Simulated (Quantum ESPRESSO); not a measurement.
# Magnetic state of Cr3Te4 from several starts, part 2 of 3

Wanted: the moments of Cr3Te4 and the energy of each order that was tried.

Quantum ESPRESSO 7.5; LDA; plane waves with GBRV 1.5 LDA potentials, no spin-orbit coupling.

So far, absolute magnetization (μB): step 2 (run 1, typed as ferro +++) 11.2.

## (3) Start 2: ferri +−−

The input, pw.in:

```
&CONTROL
  calculation = 'scf'
  prefix = 'pwscf'
  outdir = './tmp'
  pseudo_dir = './pseudo'
  disk_io = 'nowf'
/
&SYSTEM
  ibrav = 0
  celldm(1) = 8
  nat = 7
  ntyp = 3
  ecutwfc = 40
  ecutrho = 280
  nbnd = 46
  occupations = 'smearing'
  smearing = 'fd'
  degauss = 0.00367493
  nspin = 2
  starting_magnetization(1) = 0.2143
  starting_magnetization(2) = -0.2143
  starting_magnetization(3) = 0
/
&ELECTRONS
  conv_thr = 1.4d-08
  electron_maxstep = 150
  mixing_beta = 0.3
/
ATOMIC_SPECIES
Cr1    51.9961 cr_lda_v1.5.uspp.F.UPF
Cr2    51.9961 cr_lda_v1.5.uspp.F.UPF
Te    127.6000 te_lda_v1.uspp.F.UPF
CELL_PARAMETERS alat
   1.6832492465851   -0.4727373927783    0.0000000000000
   1.6832492465851    0.4727373927783    0.0000000000000
  -0.7761745805561    0.0000000000000    1.4557316848981
ATOMIC_POSITIONS crystal
Cr1     0.0000000000    0.0000000000    0.0000000000
Cr2     0.7406675000    0.7406675000    0.7228504200
Cr2     0.2593325000    0.2593325000    0.2771495800
Te      0.6333312700    0.6333312700    0.9733652000
Te      0.3666687300    0.3666687300    0.0266348000
Te      0.8773875200    0.8773875200    0.5478417500
Te      0.1226124800    0.1226124800    0.4521582500
K_POINTS automatic
6 6 6 0 0 0
```

Started as:

```
> OMP_NUM_THREADS=1 mpirun -n 4 pw.x -nk 4 -in pw.in > pw.out
```

The log of the run:

```text
[banner, memory and clock lines left out]
Program PWSCF v.7.5 starts

     Message from routine setup:
     using ibrav=0 with symmetry is DISCOURAGED, use correct ibrav instead

     bravais-lattice index     =            0
     lattice parameter (alat)  =       8.0000  a.u.
     unit-cell volume          =    1186.1775 (a.u.)^3
     number of atoms/cell      =            7
     number of atomic types    =            3
     number of electrons       =        66.00
     number of Kohn-Sham states=           46
     kinetic-energy cutoff     =      40.0000  Ry
     charge density cutoff     =     280.0000  Ry
     scf convergence threshold =      1.4E-08
     mixing beta               =       0.3000
     number of iterations used =            8  plain     mixing
     Exchange-correlation= SLA  PZ   NOGX NOGC
                           (   1   1   0   0   0   0   0)

     celldm(1)=   8.000000  celldm(2)=   0.000000  celldm(3)=   0.000000
     celldm(4)=   0.000000  celldm(5)=   0.000000  celldm(6)=   0.000000

     crystal axes: (cart. coord. in units of alat)
               a(1) = (   1.683249  -0.472737   0.000000 )
               a(2) = (   1.683249   0.472737   0.000000 )
               a(3) = (  -0.776175   0.000000   1.455732 )

     reciprocal axes: (cart. coord. in units 2 pi/alat)
               b(1) = (  0.297045 -1.057670  0.158380 )
               b(2) = (  0.297045  1.057670  0.158380 )
               b(3) = ( -0.000000  0.000000  0.686940 )

     PseudoPot. # 1 for Cr read from file:
     cr_lda_v1.5.uspp.F.UPF
     Pseudo is Ultrasoft + core correction, Zval = 14.0

     PseudoPot. # 2 for Cr read from file:
     cr_lda_v1.5.uspp.F.UPF
     Pseudo is Ultrasoft + core correction, Zval = 14.0

     PseudoPot. # 3 for Te read from file:
     te_lda_v1.uspp.F.UPF
     Pseudo is Ultrasoft + core correction, Zval =  6.0

     atomic species   valence    mass     pseudopotential
     Cr1              14.00    51.99610     Cr( 1.00)
     Cr2              14.00    51.99610     Cr( 1.00)
     Te                6.00   127.60000     Te( 1.00)

     Starting magnetic structure
     atomic species   magnetization
     Cr1             0.214
     Cr2            -0.214
     Te              0.000

      4 Sym. Ops., with inversion, found

   Cartesian axes

     site n.     atom                  positions (alat units)
         1        Cr1    tau(   1) = (   0.0000000   0.0000000   0.0000000  )
         2        Cr2    tau(   2) = (   1.9323979   0.0000000   1.0522763  )
         3        Cr2    tau(   3) = (   0.6579260  -0.0000000   0.4034554  )
         4        Te     tau(   4) = (   1.3766074  -0.0000000   1.4169586  )
         5        Te     tau(   5) = (   1.2137165   0.0000000   0.0387731  )
         6        Te     tau(   6) = (   2.5285029   0.0000000   0.7975106  )
         7        Te     tau(   7) = (   0.0618210  -0.0000000   0.6582211  )

     number of k points=    68  Fermi-Dirac smearing, width (Ry)=  0.0037
                       cart. coord. in units 2pi/alat
        k(    1) = (   0.0000000   0.0000000   0.0000000), wk =   0.0046296
        k(    2) = (   0.0000000   0.0000000   0.1144900), wk =   0.0092593
        k(    3) = (   0.0000000   0.0000000   0.2289799), wk =   0.0092593
        k(    4) = (   0.0000000   0.0000000  -0.3434699), wk =   0.0046296
        k(    5) = (   0.0495074   0.1762783   0.0263966), wk =   0.0185185
        [... 63 further k-points ...]

     Dense  grid:    93851 G-vectors     FFT dimensions: (  75,  75,  72)

     Smooth grid:    40581 G-vectors     FFT dimensions: (  60,  60,  54)

     Check: negative core charge=   -0.000001
     Generating pointlists ...
     new r_m :   0.2727 (alat units)  2.1817 (a.u.) for type    1
     new r_m :   0.2654 (alat units)  2.1229 (a.u.) for type    2
     new r_m :   0.2654 (alat units)  2.1229 (a.u.) for type    3

     Initial potential from superposition of free atoms

     starting charge      62.9992, renormalised to      66.0000

     negative rho (up, down):  1.262E-03 1.550E-03
     Starting wfcs are   46 randomized atomic wfcs

     Self-consistent Calculation

     iteration #  1     ecut=    40.00 Ry     beta= 0.30
     Davidson diagonalization with overlap
     ethr =  1.00E-02,  avg # of iterations =  4.0

     negative rho (up, down):  1.949E-03 1.695E-03

     total energy              =    -631.84389914 Ry
     estimated scf accuracy    <       2.74627630 Ry

     total magnetization       =    -2.47 Bohr mag/cell
     absolute magnetization    =     8.10 Bohr mag/cell

     iteration #  2     ecut=    40.00 Ry     beta= 0.30
     Davidson diagonalization with overlap
     ethr =  4.16E-03,  avg # of iterations =  2.6

     negative rho (up, down):  1.921E-03 1.164E-03

     total energy              =    -632.09343444 Ry
     estimated scf accuracy    <       3.39688220 Ry

     total magnetization       =    -3.00 Bohr mag/cell
     absolute magnetization    =     9.26 Bohr mag/cell

     [... further iterations left out ...]

     iteration # 14     ecut=    40.00 Ry     beta= 0.30
     Davidson diagonalization with overlap
     ethr =  1.38E-10,  avg # of iterations =  2.8

     negative rho (up, down):  4.968E-03 2.300E-03

     total energy              =    -632.57363886 Ry
     estimated scf accuracy    <       0.00000004 Ry

     total magnetization       =    -2.77 Bohr mag/cell
     absolute magnetization    =    10.37 Bohr mag/cell

     iteration # 15     ecut=    40.00 Ry     beta= 0.30
     Davidson diagonalization with overlap
     ethr =  5.81E-11,  avg # of iterations =  2.0

     negative rho (up, down):  4.967E-03 2.300E-03

     Magnetic moment per site  (integrated on atomic sphere of radius R)
     atom   1 (R=0.273)  charge= 12.5736  magn=  3.1192
     atom   2 (R=0.265)  charge= 12.4644  magn= -2.9682
     atom   3 (R=0.265)  charge= 12.4644  magn= -2.9682
     atom   4 (R=0.265)  charge=  3.2282  magn=  0.0165
     atom   5 (R=0.265)  charge=  3.2282  magn=  0.0165
     atom   6 (R=0.265)  charge=  3.2356  magn=  0.0843
     atom   7 (R=0.265)  charge=  3.2356  magn=  0.0843

     End of self-consistent calculation

     Number of k-points >= 100: set verbosity='high' to print the bands.

     the Fermi energy is     8.2220 ev

!    total energy              =    -632.57363887 Ry
     estimated scf accuracy    <       0.00000001 Ry
     smearing contrib. (-TS)   =      -0.00321564 Ry
     internal energy E=F+TS    =    -632.57042324 Ry

     The total energy is F=E-TS. E is the sum of the following terms:
     one-electron contribution =    -396.43312235 Ry
     hartree contribution      =     218.87196543 Ry
     xc contribution           =    -124.41249029 Ry
     ewald contribution        =    -330.59677602 Ry

     total magnetization       =    -2.77 Bohr mag/cell
     absolute magnetization    =    10.37 Bohr mag/cell

     convergence has been achieved in  15 iterations
```

Elapsed: 5.4 min, on 4 MPI ranks of Arm Neoverse V1, shared host; peak memory 1.3 GiB; 22 min of CPU time.

Spin moment in the atom's sphere by atom:

| atom | spin moment in the atom's sphere (μB) |
| --- | --- |
| Cr1 | 3.12 |
| Cr2 | -2.97 |
| Cr3 | -2.97 |
| Te4 | 0.02 |
| Te5 | 0.02 |
| Te6 | 0.08 |
| Te7 | 0.08 |

Numbers from this step:

```yaml
smearing_term_ts: 0.04375 eV
magnetization: -2.771 μB
absolute_magnetization: 10.37 μB
final_state: ferrimagnetic
```

Spin density in the ac plane of the conventional cell at fractional y = 0.000, with atoms of Cr and Te within 0.2 Å of it.

Ten even steps from '0' (-3.6 e/Å³) to '9' (3.5 e/Å³), each cell a mean:
```
9655555555555555555555555555555445555569
6555555555555555555555555555544444555556
5555555555555555555555555555444444555555
5555555555555555555555555554432344555555
5555555555555555555555555544410244555555
5555555555555555555555555544102445555555
5555555555555555555555555444324445555555
5555555555555555555555555444444455555555
5555555555555555555555555544444555555555
5555555555544455555555555554455555555555
5555555554444445555555555555555555555555
5555555544434445555555555555555555555555
5555555444113445555555555555555555555555
5555555442014445555555555555555555555555
5555554431144455555555555555555555555555
5555554443444555555555555555555555555555
5555554444445555555555555555555555555555
7755555444455555555555555555555555555556
9855555555555555555555555555555555555569
```
Columns run along a (14.3 Å), rows up along c (7.0 Å), edges of the conventional cell, whose origin can differ from the input's. Atoms in or near the plane, at fractional coordinates: Cr at (0.00, 0.00), Cr at (0.74, 0.72), Cr at (0.26, 0.28), Te at (0.63, 0.97), Te at (0.37, 0.03), Te at (0.88, 0.55), Te at (0.12, 0.45).

Valence density in the ac plane of the conventional cell at fractional y = 0.000, with atoms of Cr and Te within 0.2 Å of it. It is the smooth field of the valence electrons, not physical close to the nuclei.

Values in units of 1e0 e/Å³, 10 rows by 16 columns, each cell a mean:
```
4.2 0.1 0.1 0.1 0.3 0.4 0.4 0.1 0.2 0.3 0.3 0.3 0.2 0.1 0.2 5.8
0.2 0.1 0.0 0.1 0.2 0.3 0.1 0.1 0.2 0.4 0.4 0.8 2.2 0.2 0.2 0.5
0.1 0.0 0.1 0.1 0.1 0.1 0.0 0.0 0.1 0.2 0.2 6.7 7.3 0.3 0.4 0.3
0.1 0.1 0.3 0.2 0.1 0.0 0.0 0.0 0.0 0.1 0.3 5.2 1.6 0.4 0.4 0.4
0.1 0.4 0.3 0.3 0.1 0.1 0.1 0.0 0.0 0.1 0.2 0.3 0.3 0.3 0.3 0.3
0.2 0.3 0.3 0.3 0.5 0.2 0.1 0.0 0.0 0.1 0.1 0.1 0.3 0.4 0.4 0.1
0.3 0.4 0.4 1.6 8.1 0.7 0.1 0.0 0.0 0.0 0.0 0.1 0.2 0.2 0.1 0.1
0.2 0.3 0.2 5.3 6.9 0.3 0.3 0.1 0.0 0.0 0.1 0.1 0.1 0.1 0.0 0.1
1.0 0.3 0.2 0.9 0.6 0.4 0.4 0.3 0.1 0.1 0.4 0.3 0.1 0.0 0.1 0.2
8.1 0.4 0.1 0.1 0.3 0.3 0.3 0.3 0.1 0.4 0.3 0.4 0.1 0.1 0.1 4.1
```
Columns run along a (14.3 Å), rows up along c (7.0 Å), edges of the conventional cell, whose origin can differ from the input's. Atoms in or near the plane, at fractional coordinates: Cr at (0.00, 0.00), Cr at (0.74, 0.72), Cr at (0.26, 0.28), Te at (0.63, 0.97), Te at (0.37, 0.03), Te at (0.88, 0.55), Te at (0.12, 0.45).

## (4) Run 3, typed as ferri ++−

pw.in, as its differences from that of step 3:

```diff
@@ -38,3 +38,3 @@
 Cr1     0.0000000000    0.0000000000    0.0000000000
-Cr2     0.7406675000    0.7406675000    0.7228504200
+Cr1     0.7406675000    0.7406675000    0.7228504200
 Cr2     0.2593325000    0.2593325000    0.2771495800
```

The log of the run:

```text
     [... lines left out ...]
Program PWSCF v.7.5 starts
     [... lines left out ...]
     number of atoms/cell      =            7
     [... lines left out ...]
     number of electrons       =        66.00
     number of Kohn-Sham states=           46
     kinetic-energy cutoff     =      40.0000  Ry
     charge density cutoff     =     280.0000  Ry
     scf convergence threshold =      1.4E-08
     [... lines left out ...]
      2 Sym. Ops. (no inversion) found
     [... lines left out ...]
     number of k points=    68  Fermi-Dirac smearing, width (Ry)=  0.0037
     [... lines left out ...]
     iteration # 17     ecut=    40.00 Ry     beta= 0.30
     [... lines left out ...]
     Magnetic moment per site  (integrated on atomic sphere of radius R)
     atom   1 (R=0.265)  charge= 12.4442  magn=  3.2347
     atom   2 (R=0.265)  charge= 12.4674  magn=  3.0852
     atom   3 (R=0.265)  charge= 12.4606  magn= -2.7782
     atom   4 (R=0.265)  charge=  3.2308  magn= -0.0212
     atom   5 (R=0.265)  charge=  3.2303  magn= -0.0636
     atom   6 (R=0.265)  charge=  3.2384  magn=  0.0086
     atom   7 (R=0.265)  charge=  3.2415  magn= -0.0479
     [... lines left out ...]
     the Fermi energy is     8.2571 ev
!    total energy              =    -632.57463040 Ry
     estimated scf accuracy    <          2.6E-09 Ry
     smearing contrib. (-TS)   =      -0.00243152 Ry
     [... lines left out ...]
     total magnetization       =     3.78 Bohr mag/cell
     absolute magnetization    =    10.44 Bohr mag/cell
     convergence has been achieved in  17 iterations
```

Run time: 6.6 min. Hardware: 4 MPI ranks; peak memory 1.2 GiB; 26 min of CPU time.

Spin moment in the atom's sphere by atom:

| atom | spin moment in the atom's sphere (μB) |
| --- | --- |
| Cr1 | 3.23 |
| Cr2 | 3.09 |
| Cr3 | -2.78 |
| Te4 | -0.02 |
| Te5 | -0.06 |
| Te6 | 0.01 |
| Te7 | -0.05 |

Read from the output:

| Item | Value |
| --- | --- |
| smearing term TS | 0.03308 eV |
| magnetization | 3.775 μB |
| absolute magnetization | 10.44 μB |
| final state | ferrimagnetic |

## (5) The states side by side

An order is kept where moments of 0.15 μB or more survive with the typed signs; meshes match where a doubled cell samples the same k points as the first cell.

Ferrimagnetic means that a moment over 0.15 μB on a transition or rare-earth metal, induced ones included, opposes the net moment. Orders:

| start | final state | typed order kept | energy over the lowest (meV a seeded atom) | largest site moment (μB) | net moment (μB a cell of the first run) | mesh matched | CPU time (s) |
| --- | --- | --- | --- | --- | --- | --- | --- |
| ferro +++ | ferromagnetic | yes | 0 | 3.29 | 9.934 | yes | 1447 |
| ferri +-- | ferrimagnetic | yes | 77.02 | 3.119 | 2.771 | yes | 1293 |
| ferri ++- | ferrimagnetic | yes | 72.52 | 3.235 | 3.775 | yes | 1579 |

## (6) Couplings from the energies

E = −Σ J e·e over ordered pairs of unit vectors, so each pair counts twice. As many shells are taken as there are differences of energy, so the couplings are solved for and no residual tests the model; further shells are folded in, and shells whose pairs keep their relative signs in all orders cancel and are not probed. Couplings from the energies:

| pair | distance (Å) | neighbours an atom | J (meV) |
| --- | --- | --- | --- |
| Cr-Cr | 3.267 | 1.333 | 28.88 |
| Cr-Cr | 3.814 | 1.333 | 12.76 |

## (7) The lowest state again, with its states saved

The input, pw.in:

```
&CONTROL
  calculation = 'scf'
  prefix = 'pwscf'
  outdir = './tmp'
  pseudo_dir = './pseudo'
  disk_io = 'low'
/
&SYSTEM
  ibrav = 0
  celldm(1) = 8
  nat = 7
  ntyp = 2
  ecutwfc = 40
  ecutrho = 280
  nbnd = 53
  occupations = 'smearing'
  smearing = 'fd'
  degauss = 0.00367493
  nspin = 2
  starting_magnetization(1) = 0.2143
  starting_magnetization(2) = 0
/
&ELECTRONS
  conv_thr = 1.4d-08
  electron_maxstep = 150
  mixing_beta = 0.3
/
ATOMIC_SPECIES
Cr     51.9961 cr_lda_v1.5.uspp.F.UPF
Te    127.6000 te_lda_v1.uspp.F.UPF
CELL_PARAMETERS alat
   1.6832492465851   -0.4727373927783    0.0000000000000
   1.6832492465851    0.4727373927783    0.0000000000000
  -0.7761745805561    0.0000000000000    1.4557316848981
ATOMIC_POSITIONS crystal
Cr      0.0000000000    0.0000000000    0.0000000000
Cr      0.7406675000    0.7406675000    0.7228504200
Cr      0.2593325000    0.2593325000    0.2771495800
Te      0.6333312700    0.6333312700    0.9733652000
Te      0.3666687300    0.3666687300    0.0266348000
Te      0.8773875200    0.8773875200    0.5478417500
Te      0.1226124800    0.1226124800    0.4521582500
K_POINTS automatic
6 6 6 0 0 0
```

The log of the run:

```text
     [... lines left out ...]
Program PWSCF v.7.5 starts
     [... lines left out ...]
     number of atoms/cell      =            7
     [... lines left out ...]
     number of electrons       =        66.00
     number of Kohn-Sham states=           53
     kinetic-energy cutoff     =      40.0000  Ry
     charge density cutoff     =     280.0000  Ry
     scf convergence threshold =      1.4E-08
     [... lines left out ...]
      4 Sym. Ops., with inversion, found
     [... lines left out ...]
     number of k points=    68  Fermi-Dirac smearing, width (Ry)=  0.0037
     [... lines left out ...]
     iteration # 14     ecut=    40.00 Ry     beta= 0.30
     [... lines left out ...]
     Magnetic moment per site  (integrated on atomic sphere of radius R)
     atom   1 (R=0.265)  charge= 12.4449  magn=  3.2902
     atom   2 (R=0.265)  charge= 12.4697  magn=  3.1589
     atom   3 (R=0.265)  charge= 12.4697  magn=  3.1589
     atom   4 (R=0.265)  charge=  3.2353  magn= -0.1001
     atom   5 (R=0.265)  charge=  3.2353  magn= -0.1001
     atom   6 (R=0.265)  charge=  3.2406  magn= -0.1318
     atom   7 (R=0.265)  charge=  3.2406  magn= -0.1318
     [... lines left out ...]
     the Fermi energy is     8.2878 ev
!    total energy              =    -632.59062181 Ry
     estimated scf accuracy    <          5.9E-09 Ry
     smearing contrib. (-TS)   =      -0.00171196 Ry
     [... lines left out ...]
     total magnetization       =     9.93 Bohr mag/cell
     absolute magnetization    =    11.25 Bohr mag/cell
     convergence has been achieved in  14 iterations
```

Elapsed: 6 min, on 4 MPI ranks; peak memory 1.2 GiB.

Numbers from this step:

* smearing term TS: 0.02329 eV
* magnetization: 9.934 μB
* absolute magnetization: 11.25 μB
* final state: ferromagnetic
* largest moment: 3.290 μB

(Part 2 of 3 ends here.)

[Logs and program files are shortened in this print: banners, set-up blocks, solver, clock and traceback lines can be left out without a mark of their own.]

[Logs are printed without paths, hosts, clocks, repeated set-up lines and the standing remarks that a program may print on its own settings, such as how far it seeks lower states.]

[Hosts, paths, dates, database ids (printed as entryN), source tags and the programs' standing remarks are cut or masked in the printed files.]

[Where a cell is said to come from a database of computed structures, the database is the Materials Project.]
